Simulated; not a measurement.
# Monolayer T-TaS2: surface electronic structure, part 3 of 4

Wanted: the bands by layer, the work function or ionisation potential, and valence spectra of monolayer T-TaS2. The plain 1×1 cell leaves out the charge-density wave that the real sheet forms.

DFT, PBE, plane-wave PAW, default files, scalar-relativistic (the session's first sound run).

So far, work function, upper face (eV): step 3 (relaxation) 4.88.

## 4. Layer-resolved bands, DOS and potential (continued)

From the Fermi level. Planar mean, electrostatic potential against z:

z (Å), planar mean, electrostatic potential (eV) and a bar from the least value:
```
      0.0        5.0 ##############################
      0.5        5.0 ##############################
      1.0        5.0 ##############################
      1.5        5.0 ##############################
      2.0        5.0 ##############################
      2.5        5.0 ##############################
      3.0        5.0 ##############################
      3.5        5.0 ##############################
      4.0        5.0 ##############################
      4.5        5.0 ##############################
      5.0        5.0 ##############################
      5.5        4.9 ##############################
      6.0        4.5 #############################
      6.5        2.5 ###########################
      7.0       -4.3 #################
      7.5       -7.5 #############
      8.0       -7.3 #############
      8.5      -11.5 #######
      9.0      -16.7 
      9.5      -10.4 #########
     10.0       -7.4 #############
     10.5       -7.3 #############
     11.0       -3.3 ###################
     11.5        3.1 ###########################
     12.0        4.6 #############################
     12.5        4.9 ##############################
     13.0        5.0 ##############################
     13.5        5.0 ##############################
     14.0        5.0 ##############################
     14.5        5.0 ##############################
     15.0        5.0 ##############################
     15.5        5.0 ##############################
     16.0        5.0 ##############################
     16.5        5.0 ##############################
     17.0        5.0 ##############################
     17.5        5.0 ##############################
```

Shapes are the site's partial DOS without matrix elements, which overweights lines from ligand s bands. Table of intensity by emission energy less the core level's binding energy, zero at the Fermi level; read off at these points; values in % of the unpolarised maximum:

| emission energy less the core level's binding energy (eV) | S K-beta | S K-beta, E along x | S K-beta, E along y | S K-beta, E along z | S L2,3 | Ta L-beta5 |
| --- | --- | --- | --- | --- | --- | --- |
| -16.50 | 0.401 | 0.383 | 0.383 | 0.436 | 1.17 | 11.0 |
| -16.00 | 0.467 | 0.438 | 0.438 | 0.524 | 1.73 | 12.7 |
| -15.50 | 0.577 | 0.524 | 0.524 | 0.683 | 3.01 | 14.7 |
| -15.00 | 0.794 | 0.683 | 0.683 | 1.01 | 7.25 | 16.9 |
| -14.50 | 1.16 | 0.981 | 0.981 | 1.51 | 16.5 | 19.4 |
| -14.00 | 1.61 | 1.41 | 1.41 | 2.01 | 30.8 | 21.7 |
| -13.50 | 2.08 | 1.85 | 1.85 | 2.54 | 72.9 | 23.7 |
| -13.00 | 2.13 | 1.84 | 1.84 | 2.72 | 96.3 | 24.8 |
| -12.50 | 1.62 | 1.39 | 1.39 | 2.09 | 44.2 | 25.1 |
| -12.00 | 1.23 | 1.13 | 1.13 | 1.43 | 11.3 | 24.8 |
| -11.50 | 1.16 | 1.12 | 1.12 | 1.23 | 4.48 | 24.6 |
| -11.00 | 1.23 | 1.22 | 1.22 | 1.25 | 2.49 | 24.6 |
| -10.50 | 1.39 | 1.40 | 1.40 | 1.38 | 1.60 | 25.3 |
| -10.00 | 1.64 | 1.66 | 1.66 | 1.58 | 1.13 | 26.7 |
| -9.50 | 1.99 | 2.04 | 2.04 | 1.89 | 0.847 | 29.1 |
| -9.00 | 2.50 | 2.58 | 2.58 | 2.32 | 0.667 | 32.4 |
| -8.50 | 3.29 | 3.45 | 3.45 | 2.97 | 0.549 | 37.0 |
| -8.00 | 4.65 | 4.96 | 4.96 | 4.01 | 0.478 | 42.8 |
| -7.50 | 7.48 | 8.26 | 8.26 | 5.92 | 0.461 | 50.1 |
| -7.00 | 14.6 | 16.8 | 16.8 | 10.2 | 0.651 | 58.7 |
| -6.50 | 28.0 | 31.4 | 31.4 | 21.0 | 1.72 | 68.2 |
| -6.00 | 44.3 | 46.4 | 46.4 | 39.9 | 3.81 | 77.9 |
| -5.50 | 65.0 | 67.6 | 67.6 | 59.8 | 4.80 | 86.9 |
| -5.00 | 80.8 | 84.0 | 84.0 | 74.5 | 3.76 | 94.2 |
| -4.50 | 85.0 | 79.4 | 79.4 | 96.4 | 3.80 | 98.7 |
| -4.08 | 97.9 | 92.3 | 92.3 | 109 | 5.98 | 100.0 |
| -4.00 | 99.3 | 95.0 | 95.0 | 108 | 6.04 | 99.9 |
| -3.88 | 99.8 | 97.8 | 97.8 | 104 | 5.92 | 99.7 |
| -3.78 | 98.6 | 98.2 | 98.2 | 99.4 | 5.59 | 99.4 |
| -3.50 | 90.3 | 91.7 | 91.7 | 87.5 | 4.17 | 97.8 |
| -3.00 | 86.3 | 79.8 | 79.8 | 99.4 | 2.93 | 93.1 |
| -2.50 | 87.0 | 78.7 | 78.7 | 103 | 2.79 | 87.2 |
| -2.00 | 64.8 | 61.5 | 61.5 | 71.2 | 0.882 | 80.9 |
| -1.50 | 34.7 | 35.8 | 35.8 | 32.5 | 0.500 | 75.0 |
| -1.00 | 21.7 | 21.5 | 21.5 | 21.9 | 0.702 | 69.1 |
| -0.50 | 17.8 | 16.2 | 16.2 | 20.4 | 0.777 | 62.8 |
| 0.00 | 10.9 | 9.33 | 9.33 | 12.7 | 0.403 | 55.8 |
| 0.50 | 5.38 | 4.77 | 4.77 | 5.95 | 0.104 | 48.5 |
| 1.00 | 3.30 | 3.06 | 3.06 | 3.58 | 0.0779 | 41.3 |

Shapes are the site's partial DOS without matrix elements, which overweights lines from ligand s bands. Emission peaks, by row:

| line | energy (eV) | height (%) |
| --- | --- | --- |
| S K-beta | -3.9 | 100 |
| S K-beta | -2.7 | 89.49 |
| S K-beta, E along x | -5 | 84.16 |
| S K-beta, E along x | -3.8 | 98.36 |
| S K-beta, E along x | -2.7 | 80.57 |
| S K-beta, E along y | -5 | 84.16 |
| S K-beta, E along y | -3.8 | 98.36 |
| S K-beta, E along y | -2.7 | 80.57 |
| S K-beta, E along z | -4.1 | 109.3 |
| S K-beta, E along z | -2.7 | 107.3 |
| S L2,3 | -13.1 | 100 |
| S L2,3 | -4 | 6.07 |
| Ta L-beta5 | -4.1 | 100 |

Recipe: projected DOS times atomic cross section and asymmetry factor (linear light, 10° from the polarisation), occupied states only, Fermi edge at 300 K, a Lorentzian width of 0.2 eV growing by 0.03 eV per eV of binding energy, and a resolution of 0.45 eV. Each atom is damped by exp[−depth/(λ cos θ)], θ = 60° from the normal, λ from the universal curve. The files freeze Ta 4f, so the spectra stop above those lines. Curves are cut 10 eV under the photon energy, above any shell that the free atom's threshold puts out of reach, or at the lower edge of the window: 16.6 eV at 60 eV, 16.6 eV at 1486.7 eV and 16.6 eV at 9251.7 eV. A star in tables and legends marks shells that hold the states left over by the projection (1.1 % of the filled ones), a stand-in for orbitals that the files don't project on. Matrix elements of the solid and inelastic losses aren't modelled, nor non-dipole terms, which matter above 3 keV.

Share of each shell in the spectrum's area (%), by photon energy:

| shell | 60 eV | 1486.7 eV | 9251.7 eV |
| --- | --- | --- | --- |
| S 3s | 24.5 | 39.0 | 50.6 |
| S 3p | 38.8 | 17.9 | 2.9 |
| Ta 6s | 0.2 | 1.5 | 7.2 |
| Ta 5d | 36.5 | 41.3 | 38.4 |

Cross sections used, in Mb an electron:

| shell | 60 eV | 1486.7 eV | 9251.7 eV |
| --- | --- | --- | --- |
| S 3s | 0.19 | 9.8e-4 | 1.0e-5 |
| S 3p | 0.18 | 2.5e-4 | 5.0e-7 |
| Ta 6s | 0.013 | 2.3e-4 | 8.5e-6 |
| Ta 5d | 0.43 | 0.0012 | 1.0e-5 |

Regions along c: top from 10.1 to 14.4 Å, middle from 8.2 to 9.7 Å.

States with weight above 0.08 nearest the zero at K of the zone, within the window kept, -6.8 to 4.5 eV (levels that the program groups as degenerate share a row):

| E (eV) | weight, total | weight, top | weight, middle | spin |
| --- | --- | --- | --- | --- |
| -3.67 | 2.00 | 0.55 | 0.68 | down |
| -3.67 | 2.00 | 0.55 | 0.68 | up |
| -3.50 | 1.00 | 0.41 | 0.06 | down |
| -3.50 | 1.00 | 0.41 | 0.06 | up |
| 1.40 | 1.00 | 0.06 | 0.70 | down |
| 1.40 | 1.00 | 0.06 | 0.70 | up |
| 1.61 | 2.00 | 0.33 | 1.15 | down |
| 1.61 | 2.00 | 0.33 | 1.15 | up |
| 4.38 | 2.00 | 0.37 | 0.99 | down |
| 4.38 | 2.00 | 0.37 | 0.99 | up |

States with weight above 0.08 nearest the zero at Γ of the zone, within the window kept, -6.8 to 4.5 eV (levels that the program groups as degenerate share a row):

| E (eV) | weight, total | weight, top | weight, middle | spin |
| --- | --- | --- | --- | --- |
| -3.88 | 2.00 | 0.36 | 0.91 | down |
| -3.88 | 2.00 | 0.36 | 0.91 | up |
| -2.70 | 1.00 | 0.31 | 0.18 | down |
| -2.70 | 1.00 | 0.31 | 0.18 | up |
| -0.77 | 2.00 | 0.78 | 0.12 | down |
| -0.77 | 2.00 | 0.78 | 0.12 | up |
| 0.09 | 2.00 | 0.16 | 1.32 | down |
| 0.09 | 2.00 | 0.16 | 1.32 | up |
| 0.34 | 1.00 | 0.23 | 0.32 | down |
| 0.34 | 1.00 | 0.23 | 0.32 | up |

States with weight above 0.08 nearest the zero at M of the zone, within the window kept, -6.8 to 4.5 eV (levels that the program groups as degenerate share a row):

| E (eV) | weight, total | weight, top | weight, middle | spin |
| --- | --- | --- | --- | --- |
| -2.88 | 1.00 | 0.31 | 0.24 | down |
| -2.88 | 1.00 | 0.31 | 0.24 | up |
| -1.99 | 1.00 | 0.37 | 0.10 | down |
| -1.99 | 1.00 | 0.37 | 0.10 | up |
| -1.16 | 1.00 | 0.20 | 0.41 | down |
| -1.16 | 1.00 | 0.20 | 0.41 | up |
| 2.50 | 1.00 | 0.01 | 0.90 | down |
| 2.50 | 1.00 | 0.01 | 0.90 | up |
| 3.07 | 1.00 | 0.05 | 0.77 | down |
| 3.07 | 1.00 | 0.05 | 0.77 | up |

The largest force component on a free atom is 0.179 eV/Å. The relaxation held a dispersion term that this run leaves out, so the two needn't agree; the term doesn't enter the levels. The work function differs by 0.13 eV from that of the relaxation's coarser mesh, a measure of the mesh error. The starting moments died away, so the state found is non-magnetic. At the Fermi level the DOS is 1.70 states/eV a cell, and on the broadened curves Ta 5d holds 69 % of the total there.

## 5. With spin–orbit coupling

This step: DFT, PBE, plane-wave PAW, default files, with spin-orbit coupling.

Spin–orbit coupling splits and shifts levels of heavy atoms, so the bands are solved again with spinors.

Contents of input.yaml:

```yaml
crystal:
  lattice:
    - [3.3500000002, 0.0, 0.0]
    - [-1.6750000001, 2.9011851028, 0.0]
    - [0.0, 0.0, 17.93]
  atoms:
    - { symbol: S, position: [0.3333333333, 0.6666666667, 0.5854924744] }
    - { symbol: Ta, position: [0.0, 0.0, 0.5], spin: 0.6, spin_axis: [0, 0, -1] }
    - { symbol: S, position: [0.6666666667, 0.3333333333, 0.4145075256] }
magnetization:
  noncollinear: true
  spin_orbit: true
kpoints:
  mp_grid: { grid: [12, 12, 1] }
  band_path:
    path:
      - [0.3333333333333, 0.3333333333333, 0.0]
      - [0.0, 0.0, 0.0]
      - [0.5, 0.0, 0.0]
      - [0.3333333333333, 0.3333333333333, 0.0]
    npoints: 20
scf:
  occupations: { method: fermi_dirac, width: 0.02 }
  n_extra_bands: 16
hamiltonian:
  xc: pbe
  pseudopotentials: { kind: paw_fr }
output:
  forces: true
  write_potential: true
  volumetric_format: []
  fatbands: true
```

The run is started by

```sh
$ dft run input.yaml --threads 2 --pin off --max-ram 4096MiB --backend cpu --events-out ev --progress --plain --runs-dir out
```

Numbers of over 12 decimals in the logs are rounded to 6 here.

What it wrote:

```text
[...]
Crystal: 3 atoms, lattice volume = 174.261 Å³
Basis set: ecut = 420 eV, 3455 PW (Γ), exchange–correlation on 48×48×240 points (8 copies of the dense FFT grid, shifted against one another)
Bands: 41, of which v1, the nominal top of the filled ones, is band 25 counted from 1 (24 counted from 0)
Symmetry: 6 space group operations + 6 with time reversal
[...]
k-points: 19 of 144 (time reversal used)
Projection manifold: j_resolved (fully-relativistic pseudo-atomic orbitals)
[...]
Starting moments: Σ|m| = 0.6 μB on 1 of 3 sites
[...]
SCF iter   1: F=—  HF=-11762.578157 eV  |F-HF|=—  |Δ(HF+E_count)|=         —  Δρ=2.91e-2  dr2=1.97e0  dr2_m=8.79e-2  ethr=3.10e-3  |M|=1.94e-1 ∫|m|=2.12e-1 μB  |m|>n=1.5e-1 m-floor=1.5e-1 τ_xc=0.0e0 mc-row=1.5e-1  β_m=0.30  ⟨swp⟩=10.2  Hψ=5042  notcnv=0  defer=80
[...]
SCF iter   7: F=—  HF=-11762.042984 eV  |F-HF|=—  |Δ(HF+E_count)|=   8.53e-4  Δρ=2.41e-3  dr2=7.06e-6  dr2_m=2.33e-3  ethr=4.87e-7  |M|=8.21e-2 ∫|m|=1.01e-1 μB  |m|>n=2.0e-1 m-floor=2.0e-1 τ_xc=6.6e-5 mc-row=2.0e-1 uncertified=3902  β_m=0.30  ⟨swp⟩=3.1  Hψ=1365  notcnv=0  defer=180
[...]
spin-set hold released at iteration 7 (site moments contracting): the magnetisation degrees of freedom join the quasi-Newton model from the next iteration; the mixer history was flushed
SCF iter   8: F=—  HF=-11762.043454 eV  |F-HF|=—  |Δ(HF+E_count)|=   4.70e-4  Δρ=1.85e-3  dr2=3.42e-6  dr2_m=1.37e-3  ethr=2.82e-8  |M|=7.43e-2 ∫|m|=9.10e-2 μB  |m|>n=1.9e-1 m-floor=1.9e-1 τ_xc=5.9e-5 mc-row=1.9e-1 uncertified=3884  β_m=0.65  ⟨swp⟩=3.5  Hψ=1449  notcnv=0  defer=180
[...]
SCF iter  17: F=-11762.044740 eV  HF=-11762.044740 eV  |F-HF|=1.09e-11  |Δ(HF+E_count)|=  5.48e-10  Δρ=7.89e-8  dr2=3.30e-13  dr2_m=4.36e-12  ethr=1.00e-12  |M|=7.63e-6 ∫|m|=9.22e-6 μB  |m|>n=0.0e0 m-floor=0.0e0 τ_xc=5.9e-11 mc-row=0.0e0  ⟨swp⟩=8.6  Hψ=4013  notcnv=0
[...]
SCF 1 converged in 17 iterations: F = -11762.044740 eV  dr2 = 3.30e-13
[...]
SCF converged after 17 iterations
Magnetization: |M| = 0.0000 μB,  M = (-0.0000, +0.0000, +0.0000) μB
Absolute magnetization: 0.0000 μB (∫|m|, with the PAW one-centre terms)
  site 0: m = (-0.0000, -0.0000, +0.0000) μB, |m| = 0.0000 μB  (R = 1.02 Å)
  site 1: m = (+0.0000, +0.0000, +0.0000) μB, |m| = 0.0000 μB  (R = 1.02 Å)
  site 2: m = (+0.0000, +0.0000, +0.0000) μB, |m| = 0.0000 μB  (R = 1.02 Å)
Free energy (F): -11762.044740 eV
[...]
Internal energy: -11762.041838 eV  (E = F + TS)
E sigma→0 (E₀):  -11762.043289 eV
Entropy (-TS):   -0.002902 eV (-0.967 meV/atom)
Fermi energy:    0.139597 eV
[...]
--- Forces (eV/Å), atoms counted from 1 ---
  atom   1  S      0.00000000     0.00000000     0.16623619
  atom   2  Ta     0.00000000     0.00000000     0.00000000
  atom   3  S     -0.00000000    -0.00000000    -0.16623619
  max |Σ_I F_I| component: 5.78e-19 eV/Å
--- Band table (eV; the first three rows and the last of 19) ---
  k-point 0: bands = [... 21 lower, -0.6963, -0.5635, -0.5635, 0.1447, 0.1447, 0.2470, 0.2470, 0.6132, ... 12 higher]
  k-point 1: bands = [... 21 lower, -1.4386, -1.0314, -1.0314, 0.2446, 0.2446, 0.6401, 0.6401, 0.9023, ... 12 higher]
  k-point 2: bands = [... 21 lower, -1.9840, -1.5541, -1.5541, -0.0006, -0.0006, 1.1975, 1.1975, 1.4063, ... 12 higher]
  k-point 18: bands = [... 21 lower, -3.5091, -3.3210, -3.3210, 1.4936, 1.4936, 1.6314, 1.6314, 1.9337, ... 12 higher]
```

Elapsed: 1.9 min, on 2 threads of AMD EPYC 7R43, shared host; peak memory 0.85 GiB.

Numbers from this step:

```yaml
free_energy: -11762.0447 eV
energy_at_zero_smearing: -11762.0433 eV
smearing_term_ts: 0.002902 eV
fermi_energy: 0.1396 eV
symmetry_operations: 6
```

Electronic bands along the path, in eV, zero at the Fermi level; # counts the bands kept:

| point | #9 | #10 | #11 | #12 | #13 | #14 | #15 | #16 |
| --- | --- | --- | --- | --- | --- | --- | --- | --- |
| K | -3.46 | -3.46 | 1.35 | 1.35 | 1.49 | 1.49 | 1.79 | 1.79 |
| halfway | -2.10 | -2.10 | 0.27 | 0.27 | 0.76 | 0.76 | 2.36 | 2.36 |
| Γ | -0.70 | -0.70 | 0.01 | 0.01 | 0.11 | 0.11 | 0.47 | 0.47 |
| halfway | -1.99 | -1.99 | -0.55 | -0.55 | 1.51 | 1.51 | 1.74 | 1.74 |
| M | -1.98 | -1.98 | -1.15 | -1.15 | 2.46 | 2.46 | 3.13 | 3.13 |
| halfway | -2.94 | -2.94 | 0.05 | 0.05 | 2.16 | 2.16 | 2.60 | 2.60 |
| K | -3.46 | -3.46 | 1.35 | 1.35 | 1.49 | 1.49 | 1.79 | 1.79 |

The two runs compared:

| quantity | this run | base run | difference |
| --- | --- | --- | --- |
| work function, upper face (eV) | 5.0115 | 5.0109 | 6.0e-4 |
| work function, lower face (eV) | 5.0115 | 5.0109 | 6.0e-4 |

No moment survives the cycle: this start ends non-magnetic.

[end of part 3 of 4]

[Logs are printed without paths, hosts, clocks, repeated set-up lines and the standing remarks that a program may print on its own settings, such as how far it seeks lower states.]

[Hosts, paths, dates, database ids (printed as entryN), source tags and the programs' standing remarks are cut or masked in the printed files.]

[Maps of the electrostatic potential energy from the program leave out the sawtooth potential of an applied field or a dipole correction, so their vacuum need not be flat; work functions include it.]
